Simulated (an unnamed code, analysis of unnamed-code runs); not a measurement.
# V_In under the (010) surface of InS: energy against depth

Question: does neutral V_In prefer the (010) surface of InS or the inside, and by how much? The same defect is put at one site in each of several layers from the top towards the middle of one slab. Model: a cell of 72 host atoms with 1 In taken out.

Method: plane-wave PAW DFT, PBEsol and LDA; a slab with vacuum, neutral defects, in the unnamed code.

This is a report of a sequence of runs, with most program output left out.

## (1) Set-up

The cell holds 71 atoms: 35 In and 36 S. Its edges and angles: a = 11.865 Å, b = 10.651 Å, c = 27.000 Å, α = 90.0°, β = 90.0°, γ = 90.0°. It derives from InS (space group Pnnm), repeated 3×1×1. Vacuum lies along c. Nearest the centre at fractional (0.667, -0.095, 0.738): S46 at 2.77 Å, S44 at 3.00 Å, S68 at 3.00 Å, In35 at 3.84 Å, In33 at 3.89 Å, In56 at 3.89 Å, In12 at 3.95 Å, In59 at 3.96 Å.

Coordinates:

```xyz
71
Lattice="11.8648 0.0000 0.0000 0.0000 10.6511 0.0000 0.0000 0.0000 27.0000" Properties=species:S:1:pos:R:3
In    1.9805    6.8081    8.9649
In    1.9814    3.8292    8.1944
In    3.9588   11.1545    8.3630
In    3.9590    1.4168   11.8756
In    1.9812    6.6244   14.0032
In    1.9821    4.2230   12.7180
In    3.9582    9.3135   11.6383
In    3.9596    1.4263   16.2755
In    1.9807    6.5247   18.6946
In    1.9817    4.2402   17.1251
In    3.9585    9.3358   16.0913
In    3.9587   -1.0082   19.9208
S     1.9809    9.3633    8.2179
S     1.9823    1.6785    9.6399
S     3.9581    7.0548   10.5710
S     3.9587    2.7763    6.9414
S     1.9811    8.9883   13.2672
S     1.9815    1.8245   13.5112
S     3.9585    6.9162   15.5780
S     3.9594    3.8491   11.1406
S     1.9812    8.9390   17.7827
S     1.9817    1.8155   17.8709
S     3.9585    6.8823   20.1677
S     3.9592    3.8149   15.5153
In    5.9356    6.8078    8.9645
In    5.9362    3.8285    8.1937
In    7.9140   11.1542    8.3630
In    7.9146    1.4171   11.8756
In    5.9360    6.6240   14.0036
In    5.9366    4.2229   12.7177
In    7.9123    9.3137   11.6395
In    7.9151    1.4267   16.2755
In    5.9361    6.5249   18.6942
In    5.9370    4.2403   17.1250
In    7.9143    9.3359   16.0919
S     5.9360    9.3630    8.2199
S     5.9366    1.6778    9.6395
S     7.9130    7.0555   10.5708
S     7.9141    2.7741    6.9417
S     5.9353    8.9879   13.2671
S     5.9366    1.8243   13.5111
S     7.9136    6.9166   15.5778
S     7.9142    3.8494   11.1406
S     5.9360    8.9392   17.7826
S     5.9373    1.8155   17.8709
S     7.9127    6.8834   20.1687
S     7.9145    3.8156   15.5155
In    9.8905    6.8089    8.9644
In    9.8909    3.8289    8.1946
In   11.8689   11.1546    8.3640
In   11.8688    1.4175   11.8749
In    9.8909    6.6248   14.0028
In    9.8916    4.2234   12.7176
In   11.8682    9.3141   11.6402
In   11.8691    1.4267   16.2750
In    9.8908    6.5261   18.6956
In    9.8920    4.2415   17.1257
In   11.8676    9.3358   16.0924
In   11.8708   -1.0069   19.9212
S     9.8907    9.3635    8.2143
S     9.8914    1.6780    9.6401
S    11.8677    7.0561   10.5709
S    11.8687    2.7751    6.9423
S     9.8903    8.9889   13.2676
S     9.8917    1.8251   13.5114
S    11.8683    6.9166   15.5774
S    11.8693    3.8501   11.1407
S     9.8909    8.9407   17.7844
S     9.8921    1.8165   17.8712
S    11.8689    6.8839   20.1690
S    11.8691    3.8157   15.5152
```

The cell's shortest repeat is 10.7 Å.

## (2) The clean slab

The slab is cut stoichiometric, symmetric and without a dipole, at the in-plane lattice of the database's bulk structure, and all its atoms relax. Miller indices refer to pymatgen's conventional standard cell, whose axes can be ordered otherwise than in the space-group symbol.

Contents of slab/input.yaml:

```yaml
crystal:
  lattice:
    - [3.954932, 0.0, 0.0]
    - [0.0, 10.651148, 0.0]
    - [0.0, 0.0, 27.0]
  atoms:
    - { symbol: In, position: [0.5, 0.6193434, 0.3475899] }
    - { symbol: In, position: [0.5, 0.3806566, 0.3037456] }
    - { symbol: In, position: [1.0, 0.8806566, 0.2604237] }
    - { symbol: In, position: [1.0, 0.1193434, 0.3909117] }
    - { symbol: In, position: [0.5, 0.6193434, 0.5219221] }
    - { symbol: In, position: [0.5, 0.3806566, 0.4780779] }
    - { symbol: In, position: [1.0, 0.8806566, 0.434756] }
    - { symbol: In, position: [1.0, 0.1193434, 0.565244] }
    - { symbol: In, position: [0.5, 0.6193434, 0.6962544] }
    - { symbol: In, position: [0.5, 0.3806566, 0.6524101] }
    - { symbol: In, position: [1.0, 0.8806566, 0.6090883] }
    - { symbol: In, position: [1.0, 0.1193434, 0.7395763] }
    - { symbol: S, position: [0.5, 0.8450214, 0.3189194] }
    - { symbol: S, position: [0.5, 0.1549786, 0.3324161] }
    - { symbol: S, position: [1.0, 0.6549786, 0.4060856] }
    - { symbol: S, position: [1.0, 0.3450214, 0.2452499] }
    - { symbol: S, position: [0.5, 0.8450214, 0.4932517] }
    - { symbol: S, position: [0.5, 0.1549786, 0.5067483] }
    - { symbol: S, position: [1.0, 0.6549786, 0.5804178] }
    - { symbol: S, position: [1.0, 0.3450214, 0.4195822] }
    - { symbol: S, position: [0.5, 0.8450214, 0.6675839] }
    - { symbol: S, position: [0.5, 0.1549786, 0.6810806] }
    - { symbol: S, position: [1.0, 0.6549786, 0.7547501] }
    - { symbol: S, position: [1.0, 0.3450214, 0.5939144] }
basis:
  ecutwfc: 420
  xc_grid: 2
hamiltonian:
  xc: pbesol
  pseudopotentials: { kind: paw, paw: { folder: soft_1 }, xc_functional: pbe }
kpoints:
  mp_grid: { grid: [3, 1, 1] }
scf:
  occupations: { method: fermi_dirac, width: 0.01 }
  max_iter: 80
relax:
  f_tol: 0.01
  max_steps: 100
  random_displacement: { amplitude: 0.03, seed: 1091 }
output:
  forces: true
  eigenvalues: true
```

On the command line:

```bash
$ dft run input.yaml --threads 32 --pin off --max-ram 84787MiB --backend cuda --events-out ev --progress --plain --runs-dir out --max-vram 78GiB
```

The job ended after 18 s (1 × NVIDIA GB200 with 32 threads of Arm Neoverse V2, shared host; peak memory 1.2 GiB).

The steps of the relaxation (22 of 37):

| step | energy less that of the first step (eV) | largest force component (eV/Å) |
| --- | --- | --- |
| 1 | 0.0000 | 1.2812 |
| 3 | -0.8255 | 0.1706 |
| 4 | -0.9745 | 0.1805 |
| 6 | -1.1571 | 0.1149 |
| 8 | -1.1986 | 0.0926 |
| 10 | -1.2079 | 0.0216 |
| 11 | -1.2102 | 0.0439 |
| 13 | -1.2301 | 0.2385 |
| 15 | -1.3464 | 0.2909 |
| 16 | -1.5377 | 0.3550 |
| 18 | -1.8786 | 0.2850 |
| 20 | -1.9601 | 0.3000 |
| 22 | -1.9954 | 0.0688 |
| 23 | -2.0191 | 0.1461 |
| 25 | -2.1168 | 0.2956 |
| 27 | -2.2444 | 0.1854 |
| 28 | -2.2861 | 0.2677 |
| 30 | -2.3272 | 0.1336 |
| 32 | -2.3223 | 0.1207 |
| 34 | -2.3312 | 0.0887 |
| 35 | -2.3333 | 0.0141 |
| 37 | -2.3334 | 0.0049 |

Relaxation steps 32, 34, 36 were tried and not accepted.

The atoms that moved most (Å, from the sites as typed, ahead of the random displacement, the mean shift of all atoms taken out):

| atom | dx | dy | dz | length |
| --- | --- | --- | --- | --- |
| In12 | 0.000 | -2.329 | 0.022 | 2.329 |
| In3 | 0.000 | 1.828 | 1.275 | 2.228 |
| In4 | 0.000 | 0.134 | 1.326 | 1.333 |
| In8 | 0.000 | 0.164 | 1.005 | 1.019 |
| S16 | 0.001 | -0.865 | 0.252 | 0.901 |
| S14 | 0.000 | 0.052 | 0.565 | 0.567 |
| S13 | 0.001 | 0.388 | -0.372 | 0.537 |
| S24 | 0.000 | 0.168 | -0.502 | 0.529 |

The relaxed structure:

```xyz
24
Lattice="3.9549 0.0000 0.0000 0.0000 10.6511 0.0000 0.0000 0.0000 27.0000" Properties=species:S:1:pos:R:3
In    1.9813    6.8409    8.9584
In    1.9820    3.8491    8.1512
In    3.9590   11.2068    8.3095
In    3.9589    1.4043   11.8834
In    1.9809    6.6559   13.9481
In    1.9811    4.1664   12.7740
In    3.9584    9.2980   11.6070
In    3.9590    1.4346   16.2699
In    1.9812    6.5706   18.6759
In    1.9815    4.2120   17.1884
In    3.9586    9.3146   16.0793
In    3.9585   -1.0584   19.9939
S     1.9821    9.3873    8.2418
S     1.9815    1.7021    9.5432
S     3.9587    7.0242   10.6106
S     3.9594    2.8092    6.8765
S     1.9810    9.0481   13.2706
S     1.9812    1.7486   13.5410
S     3.9584    6.8823   15.5550
S     3.9583    3.8207   11.1634
S     1.9812    9.0149   17.8138
S     1.9816    1.7691   17.9036
S     3.9586    6.8521   20.1753
S     3.9589    3.8425   15.5370
```

With the common shift taken out, atoms move by up to 2.33 Å from the bulk-cut sites, and by up to 1.33 Å along the normal.

On a dense mesh the slab's energy differs by 18 meV an atom, so the supercells take one more k-point along each vector.

## (3) Does the supercell reconstruct?

The clean supercell is relaxed from displaced atoms, since a reconstruction that only the larger cell allows would otherwise be counted to the defect.

Contents of pristine.relax/input.yaml:

```yaml
crystal:
  lattice:
    - [11.864796, 0.0, 0.0]
    - [0.0, 10.651148, 0.0]
    - [0.0, 0.0, 27.0]
  atoms:
    - { symbol: In, position: [0.16699084, 0.64227086, 0.33179421] }
    - { symbol: In, position: [0.1670509, 0.36137437, 0.3018946] }
    - { symbol: In, position: [0.33367832, 1.05216593, 0.3077608] }
    - { symbol: In, position: [0.33367057, 0.13184052, 0.44012584] }
[... 62 atom lines left out ...]
    - { symbol: S, position: [1.00029407, 0.64615549, 0.5761117] }
    - { symbol: S, position: [1.00028298, 0.35870982, 0.41345832] }
    - { symbol: S, position: [0.833648, 0.84637356, 0.6597709] }
    - { symbol: S, position: [0.83368061, 0.16609737, 0.66309736] }
    - { symbol: S, position: [1.00031122, 0.64331707, 0.74723478] }
    - { symbol: S, position: [1.00033709, 0.36075812, 0.57544571] }
basis:
  ecutwfc: 420
  xc_grid: 2
hamiltonian:
  xc: pbesol
  pseudopotentials: { kind: paw, paw: { folder: soft_1 }, xc_functional: pbe }
kpoints:
  mp_grid: { grid: [2, 2, 1] }
scf:
  occupations: { method: fermi_dirac, width: 0.01 }
  max_iter: 80
output:
  forces: true
relax:
  f_tol: 0.015
  max_steps: 80
  random_displacement: { amplitude: 0.05, seed: 1100 }
```

It took 9.5 s on 1 × NVIDIA GB200 with 32 threads; peak memory 1.6 GiB; 38 s of CPU time.

Atoms end at most 0.10 Å from the small cell's positions, so the small cell's structure is at least a local minimum.

## (4) The defect, layer by layer

Each layer's defect is relaxed from random displacements, at more than one total moment, because the electrons or holes left behind may pair or not. Layer 1 is shown in full.

Contents of layer1_M1.relax/input.yaml:

```yaml
crystal:
  lattice:
    - [11.864796, 0.0, 0.0]
    - [0.0, 10.651148, 0.0]
    - [0.0, 0.0, 27.0]
  atoms:
    - { symbol: In, position: [0.16691979, 0.63918574, 0.33203255] }
    - { symbol: In, position: [0.16699737, 0.35950809, 0.30349547] }
    - { symbol: In, position: [0.3336582, 1.0472612, 0.30974075] }
    - { symbol: In, position: [0.33367739, 0.13301486, 0.43983647] }
    - { symbol: In, position: [0.16697881, 0.621946, 0.51863648] }
    - { symbol: In, position: [0.16705314, 0.39648011, 0.4710359] }
    - { symbol: In, position: [0.33361179, 0.87441107, 0.43104788] }
    - { symbol: In, position: [0.33372582, 0.133907, 0.60279656] }
[... 59 atom lines left out ...]
    - { symbol: S, position: [0.83363006, 0.83940899, 0.65868269] }
    - { symbol: S, position: [0.83373695, 0.17054583, 0.66189483] }
    - { symbol: S, position: [1.00034412, 0.64630338, 0.7469986] }
    - { symbol: S, position: [1.00036089, 0.3582388, 0.57463689] }
basis:
  ecutwfc: 420
  xc_grid: 2
hamiltonian:
  xc: pbesol
  pseudopotentials: { kind: paw, paw: { folder: soft_1 }, xc_functional: pbe }
kpoints:
  mp_grid: { grid: [2, 2, 1] }
magnetization:
  spin_polarized: true
  initial_magnetization: 1
  spin_locking: { lock_magnetization: hard }
scf:
  occupations: { method: fermi_dirac, width: 0.01 }
  max_iter: 80
output:
  forces: true
relax:
  f_tol: 0.03
  max_steps: 90
  random_displacement: { amplitude: 0.05, seed: 1092 }
```

The job ended after 29 s (1 × NVIDIA GB200 with 32 threads; peak memory 2.2 GiB; 2.7 min of CPU time).

The steps of the relaxation:

| step | energy less that of the first step (eV) | largest force component (eV/Å) |
| --- | --- | --- |
| 1 | 0.0000 | 0.7957 |
| 2 | -0.2315 | 0.8114 |
| 3 | -0.6929 | 0.1521 |
| 4 | -0.6656 | 0.1457 |
| 5 | -0.7158 | 0.0514 |
| 6 | -0.7235 | 0.0362 |
| 7 | -0.7273 | 0.0760 |
| 8 | -0.7306 | 0.0238 |
| 9 | -0.7306 | 0.0238 |

Relaxation step 4 was tried and not accepted.

The atoms that moved most (Å, from the sites as typed, ahead of the random displacement, the mean shift of all atoms taken out):

| atom | dx | dy | dz | length |
| --- | --- | --- | --- | --- |
| S46 | 0.002 | -0.622 | -0.055 | 0.624 |
| In35 | -0.003 | 0.004 | 0.274 | 0.274 |
| In32 | -0.003 | 0.007 | 0.147 | 0.147 |
| In59 | 0.049 | -0.110 | 0.079 | 0.144 |
| In12 | -0.055 | -0.103 | 0.076 | 0.139 |
| S44 | -0.056 | 0.005 | 0.126 | 0.138 |
| S68 | 0.055 | 0.003 | 0.122 | 0.134 |
| S70 | 0.019 | -0.111 | -0.016 | 0.114 |

The atoms nearest to the centre after the run:

| atom | distance (Å) |
| --- | --- |
| S44 | 2.940 |
| S68 | 2.948 |
| S46 | 3.392 |
| In35 | 3.564 |
| In33 | 3.876 |
| In56 | 3.882 |
| In12 | 4.007 |
| In59 | 4.015 |
| S45 | 4.040 |
| S69 | 4.042 |

All relaxations:

| layer | depth (Å) | moment (μB) | outcome | structures computed | largest displacement from the input (Å) | time |
| --- | --- | --- | --- | --- | --- | --- |
| 1 | 0.25 | 1 | converged | 9 | 0.62 | 29 s |
| 1 | 0.25 | 3 | converged | 12 | 0.65 | 39 s |
| 2 | 1.47 | 1 | converged | 26 | 2.55 | 78 s |
| 2 | 1.47 | 3 | converged | 18 | 1.41 | 54 s |
| 3 | 3.04 | 1 | converged | 24 | 1.43 | 68 s |
| 3 | 3.04 | 3 | converged | 13 | 0.92 | 50 s |
| 4 | 4.08 | 1 | converged | 15 | 0.68 | 40 s |
| 4 | 4.08 | 3 | converged | 10 | 0.68 | 31 s |

The relaxation ends 10 meV an atom lower than the displaced start, with a largest force component of 0.024 eV/Å.

## (5) Energies and states

Single points on the relaxed structures give the energies, all at one sampling, and show where the defect's states lie.

Contents of layer1_M1.point.pbesol/input.yaml:

```yaml
crystal:
  lattice:
    - [11.864796, 0.0, 0.0]
    - [0.0, 10.651148, 0.0]
    - [0.0, 0.0, 27.0]
  atoms:
    - { symbol: In, position: [0.16721261, 0.64208913, 0.33126212] }
    - { symbol: In, position: [0.16730253, 0.36178267, 0.30294647] }
[... 30 atom lines left out ...]
    - { symbol: In, position: [0.50110185, 0.61333574, 0.69282867] }
[... 1 atom line left out ...]
    - { symbol: In, position: [0.66705517, 0.87654864, 0.60630773] }
[... 8 atom lines left out ...]
    - { symbol: S, position: [0.49581733, 0.83946065, 0.66343458] }
[... 1 atom line left out ...]
    - { symbol: S, position: [0.66733813, 0.587568, 0.74510868] }
[... 9 atom lines left out ...]
    - { symbol: In, position: [0.83317866, 0.61335617, 0.69261439] }
[... 11 atom lines left out ...]
    - { symbol: S, position: [0.83852941, 0.8394146, 0.66335524] }
[... 2 atom lines left out ...]
    - { symbol: S, position: [1.001388, 0.35534362, 0.57332654] }
basis:
  ecutwfc: 420
  xc_grid: 2
hamiltonian:
  xc: pbesol
  pseudopotentials: { kind: paw, paw: { folder: soft_1 }, xc_functional: pbe }
kpoints:
  mp_grid: { grid: [2, 2, 1] }
magnetization:
  spin_polarized: true
  initial_magnetization: 1
  spin_locking: { lock_magnetization: hard }
scf:
  occupations: { method: fermi_dirac, width: 0.01 }
  max_iter: 80
output:
  forces: true
  eigenvalues: true
  eigenstates: { localisation: true }
  populations: true
checkpoint:
  write: "../layer1_M1.point.pbesol.run"
  compress: false
  write_wavefunctions: false
  write_every: 100000
```

Elapsed: 9.4 s, on 1 × NVIDIA GB200 with 32 threads; peak memory 6.3 GiB.

States next to the filling edge at the first k-point, on the run's own zero (eigenstates.tsv). The participation number counts the atoms that a state is spread over, of 71; bands count from 0.

| spin | band | energy (eV) | occupation | participation | largest share on | share |
| --- | --- | --- | --- | --- | --- | --- |
| down | 329 | 0.299 | 1.00 | 31.6 | S46 | 0.07 |
| down | 330 | 0.344 | 1.00 | 27.0 | S18 | 0.08 |
| down | 331 | 0.379 | 1.00 | 27.0 | S46 | 0.14 |
| down | 332 | 0.485 | 1.00 | 24.0 | In59 | 0.09 |
| down | 333 | 0.648 | 1.00 | 29.6 | In59 | 0.10 |
| down | 334 | 0.651 | 1.00 | 9.6 | In12 | 0.21 |
| down | 335 | 0.908 | 0.00 | 15.3 | S46 | 0.21 |
| down | 336 | 1.885 | 0.00 | 21.3 | In3 | 0.08 |
| down | 337 | 2.139 | 0.00 | 33.2 | In26 | 0.05 |
| down | 338 | 2.251 | 0.00 | 15.7 | In25 | 0.14 |
| down | 339 | 2.252 | 0.00 | 15.2 | In1 | 0.12 |
| up | 330 | 0.335 | 1.00 | 27.1 | S18 | 0.07 |
| up | 331 | 0.338 | 1.00 | 29.0 | S65 | 0.07 |
| up | 332 | 0.458 | 1.00 | 23.3 | In59 | 0.09 |
| up | 333 | 0.589 | 1.00 | 9.0 | In59 | 0.18 |
| up | 334 | 0.607 | 1.00 | 37.6 | S46 | 0.06 |
| up | 335 | 0.792 | 1.00 | 29.9 | S46 | 0.10 |
| up | 336 | 1.883 | 0.00 | 21.3 | In3 | 0.08 |
| up | 337 | 2.136 | 0.00 | 33.4 | In26 | 0.05 |
| up | 338 | 2.250 | 0.00 | 15.7 | In25 | 0.14 |
| up | 339 | 2.251 | 0.00 | 15.2 | In1 | 0.12 |
| up | 340 | 2.465 | 0.00 | 14.8 | S13 | 0.13 |

Under PBEsol, periodic cell with vacuum at the first k-point of a 2×2×1 Γ-centred mesh, the highest filled state is spin up, spread over 30 of 71 atoms, and the lowest empty one, 0.12 eV above it, is spin down, spread over 15 of 71 atoms.

The largest moments in the atoms' spheres: S46 0.16, S70 0.04, S23 0.04, S47 0.04, S71 0.03, S24 0.02 μB.

Against the clean slab and In (body-centred tetragonal):

| layer | depth (Å) | total moment (μB) | formation energy (eV) | against the deepest layer (eV) |
| --- | --- | --- | --- | --- |
| 1 | 0.25 | 1 | 0.97 | -1.27 |
| 1 | 0.25 | 3 | 1.69 | -0.55 |
| 2 | 1.47 | 1 | 2.11 | -0.13 |
| 2 | 1.47 | 3 | 3.32 | 1.08 |
| 3 | 3.04 | 1 | 2.64 | 0.40 |
| 3 | 3.04 | 3 | 3.45 | 1.21 |
| 4 | 4.08 | 1 | 2.24 | 0.00 |
| 4 | 4.08 | 3 | 2.53 | 0.29 |

## (6) The same structures under LDA

LDA on the same structures tests whether the order of the layers belongs to the functional.

layer1_M1.point.lda/input.yaml, as its differences from layer1_M1.point.pbesol/input.yaml of step 5:

```diff
@@ -26,3 +26,3 @@
 hamiltonian:
-  xc: pbesol
+  xc: lda
   pseudopotentials: { kind: paw, paw: { folder: soft_1 }, xc_functional: pbe }
@@ -36,3 +36,3 @@
   occupations: { method: fermi_dirac, width: 0.01 }
-  max_iter: 80
+  max_iter: 100
 output:
@@ -43,3 +43,3 @@
 checkpoint:
-  write: "../layer1_M1.point.pbesol.run"
+  write: "../layer1_M1.point.lda.run"
   compress: false
```

The job ended after 9.4 s (1 × NVIDIA GB200 with 32 threads; peak memory 6.4 GiB; 2.4 min of CPU time).

Against the clean slab and In (body-centred tetragonal):

| layer | depth (Å) | total moment (μB) | formation energy (eV) | against the deepest layer (eV) |
| --- | --- | --- | --- | --- |
| 1 | 0.25 | 1 | 1.03 | -1.36 |
| 1 | 0.25 | 3 | 1.55 | -0.83 |
| 2 | 1.47 | 1 | 2.27 | -0.12 |
| 2 | 1.47 | 3 | 3.25 | 0.87 |
| 3 | 3.04 | 1 | 2.71 | 0.33 |
| 3 | 3.04 | 3 | 3.45 | 1.06 |
| 4 | 4.08 | 1 | 2.39 | 0.00 |
| 4 | 4.08 | 3 | 2.66 | 0.27 |

The highest layer obtained now stands −1.36 eV from the deepest, against −1.27 eV before.

## (7) Outcome

| Item | Value |
| --- | --- |
| highest less deepest of the layers obtained (PBEsol) | -1.27 eV |
| layer of the lowest energy (PBEsol), structures unlike | 1 |
| highest less deepest of the layers obtained (LDA) | -1.36 eV |
| layer of the lowest energy (LDA), structures unlike | 1 |

Under PBEsol V_In is 1.27 eV lower in layer 1 than in layer 4, 4.1 Å down. But host atoms moved by over 1.2 Å in layer 2 at 1 μB (2.5 Å), layer 2 at 3 μB (1.4 Å) and layer 3 at 1 μB (1.4 Å): the surface or the defect's shell rebuilt itself there, so the layers are not compared like for like and these differences are no segregation energies. The functionals give the same layer as lowest. The clean slab's gap at this sampling is 0.52 eV. Limits: neutral states alone; one site a layer, which need not be the same crystallographic site in every layer, at most four layers; one defect on one side of the slab, 10.7 Å from its images and with no dipole correction; the deepest layer of so thin a slab is not yet bulk, and the thickness was not varied; the in-plane lattice is the database's, not relaxed here; no adsorbates, no temperature.

[Logs are printed without paths, hosts, clocks, repeated set-up lines and the standing remarks that a program may print on its own settings, such as how far it seeks lower states.]

[Hosts, paths, dates, database ids (printed as entryN), source tags and the programs' standing remarks are cut or masked in the printed files.]

[Maps of the electrostatic potential energy from the unnamed code leave out the sawtooth potential of an applied field or a dipole correction, so their vacuum need not be flat.]
